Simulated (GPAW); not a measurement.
Two runs on AgCl (Chlorargyrite).

The database entry behind the starting cell differs from later determinations by our own check (an axis about 1.4 % short against later determinations), so it need not match the best structure at ambient conditions.

```
Ag Cl
1.0
     0.00000    2.73500    2.73500
     2.73500    0.00000    2.73500
     2.73500    2.73500    0.00000
Ag Cl
1 1
Direct
  0.00000 0.00000 0.00000
  0.50000 0.50000 0.50000
```

The cell and positions come from the Crystallography Open Database and are kept as given unless a step says otherwise.

The first (GPAW, G0W0 on LDA, PAW, 4×4×4 mesh, 170 bands, screening to 150 eV, Godby-Needs plasmon pole) moved the gap on the mesh from 0.60 eV to 1.83 eV.

Q: What gap does the second give (GPAW, G0W0 on LDA, PAW, 4×4×4 mesh, 170 bands, screening to 150 eV, full frequency, Hilbert transform)?

1.84 eV, that is +0.01 eV from the first. These two treatments agree here; that need not hold for other pole counts or grids.

These stock PAW sets were not made for GW.

In the G0W0 run levels were corrected at 2 k points alone, so a gap called «on the mesh» is the least over those, and an edge elsewhere would be missed.

Wall times in the study that this comes from, which may hold more runs than are used here (GPAW, LDA, AgCl, 2 atoms, cutoff 450 eV), all on 4 MPI ranks of Arm Neoverse V1, shared host:

| run | k-mesh | bands | screening cutoff | frequencies | wall time |
| --- | --- | --- | --- | --- | --- |
| SCF | 8×8×8 | – | – | – | 5 s |
| states at fixed density | 4×4×4 | 377 | – | – | 5.7 s |
| G0W0 | 4×4×4 | 170 | 150 eV | plasmon pole | 33 s |
| G0W0 | 4×4×4 | 170 | 150 eV | full frequency | 1.7 min |

Each time is that of one step. Some steps read the files of earlier runs, which need not all be listed here.

[Paths, hosts, dates, memory and timing lines, banners, echoed tables and standing remarks are left out of the program output.]

[Logs are printed without paths, hosts, clocks, repeated set-up lines and the standing remarks that a program may print on its own settings, such as how far it seeks lower states.]

[Runs of the session that timed out or met a known fault of the program may be left out.]

[Hosts, paths, dates, database ids (printed as entryN), source tags and the programs' standing remarks are cut or masked in the printed files.]
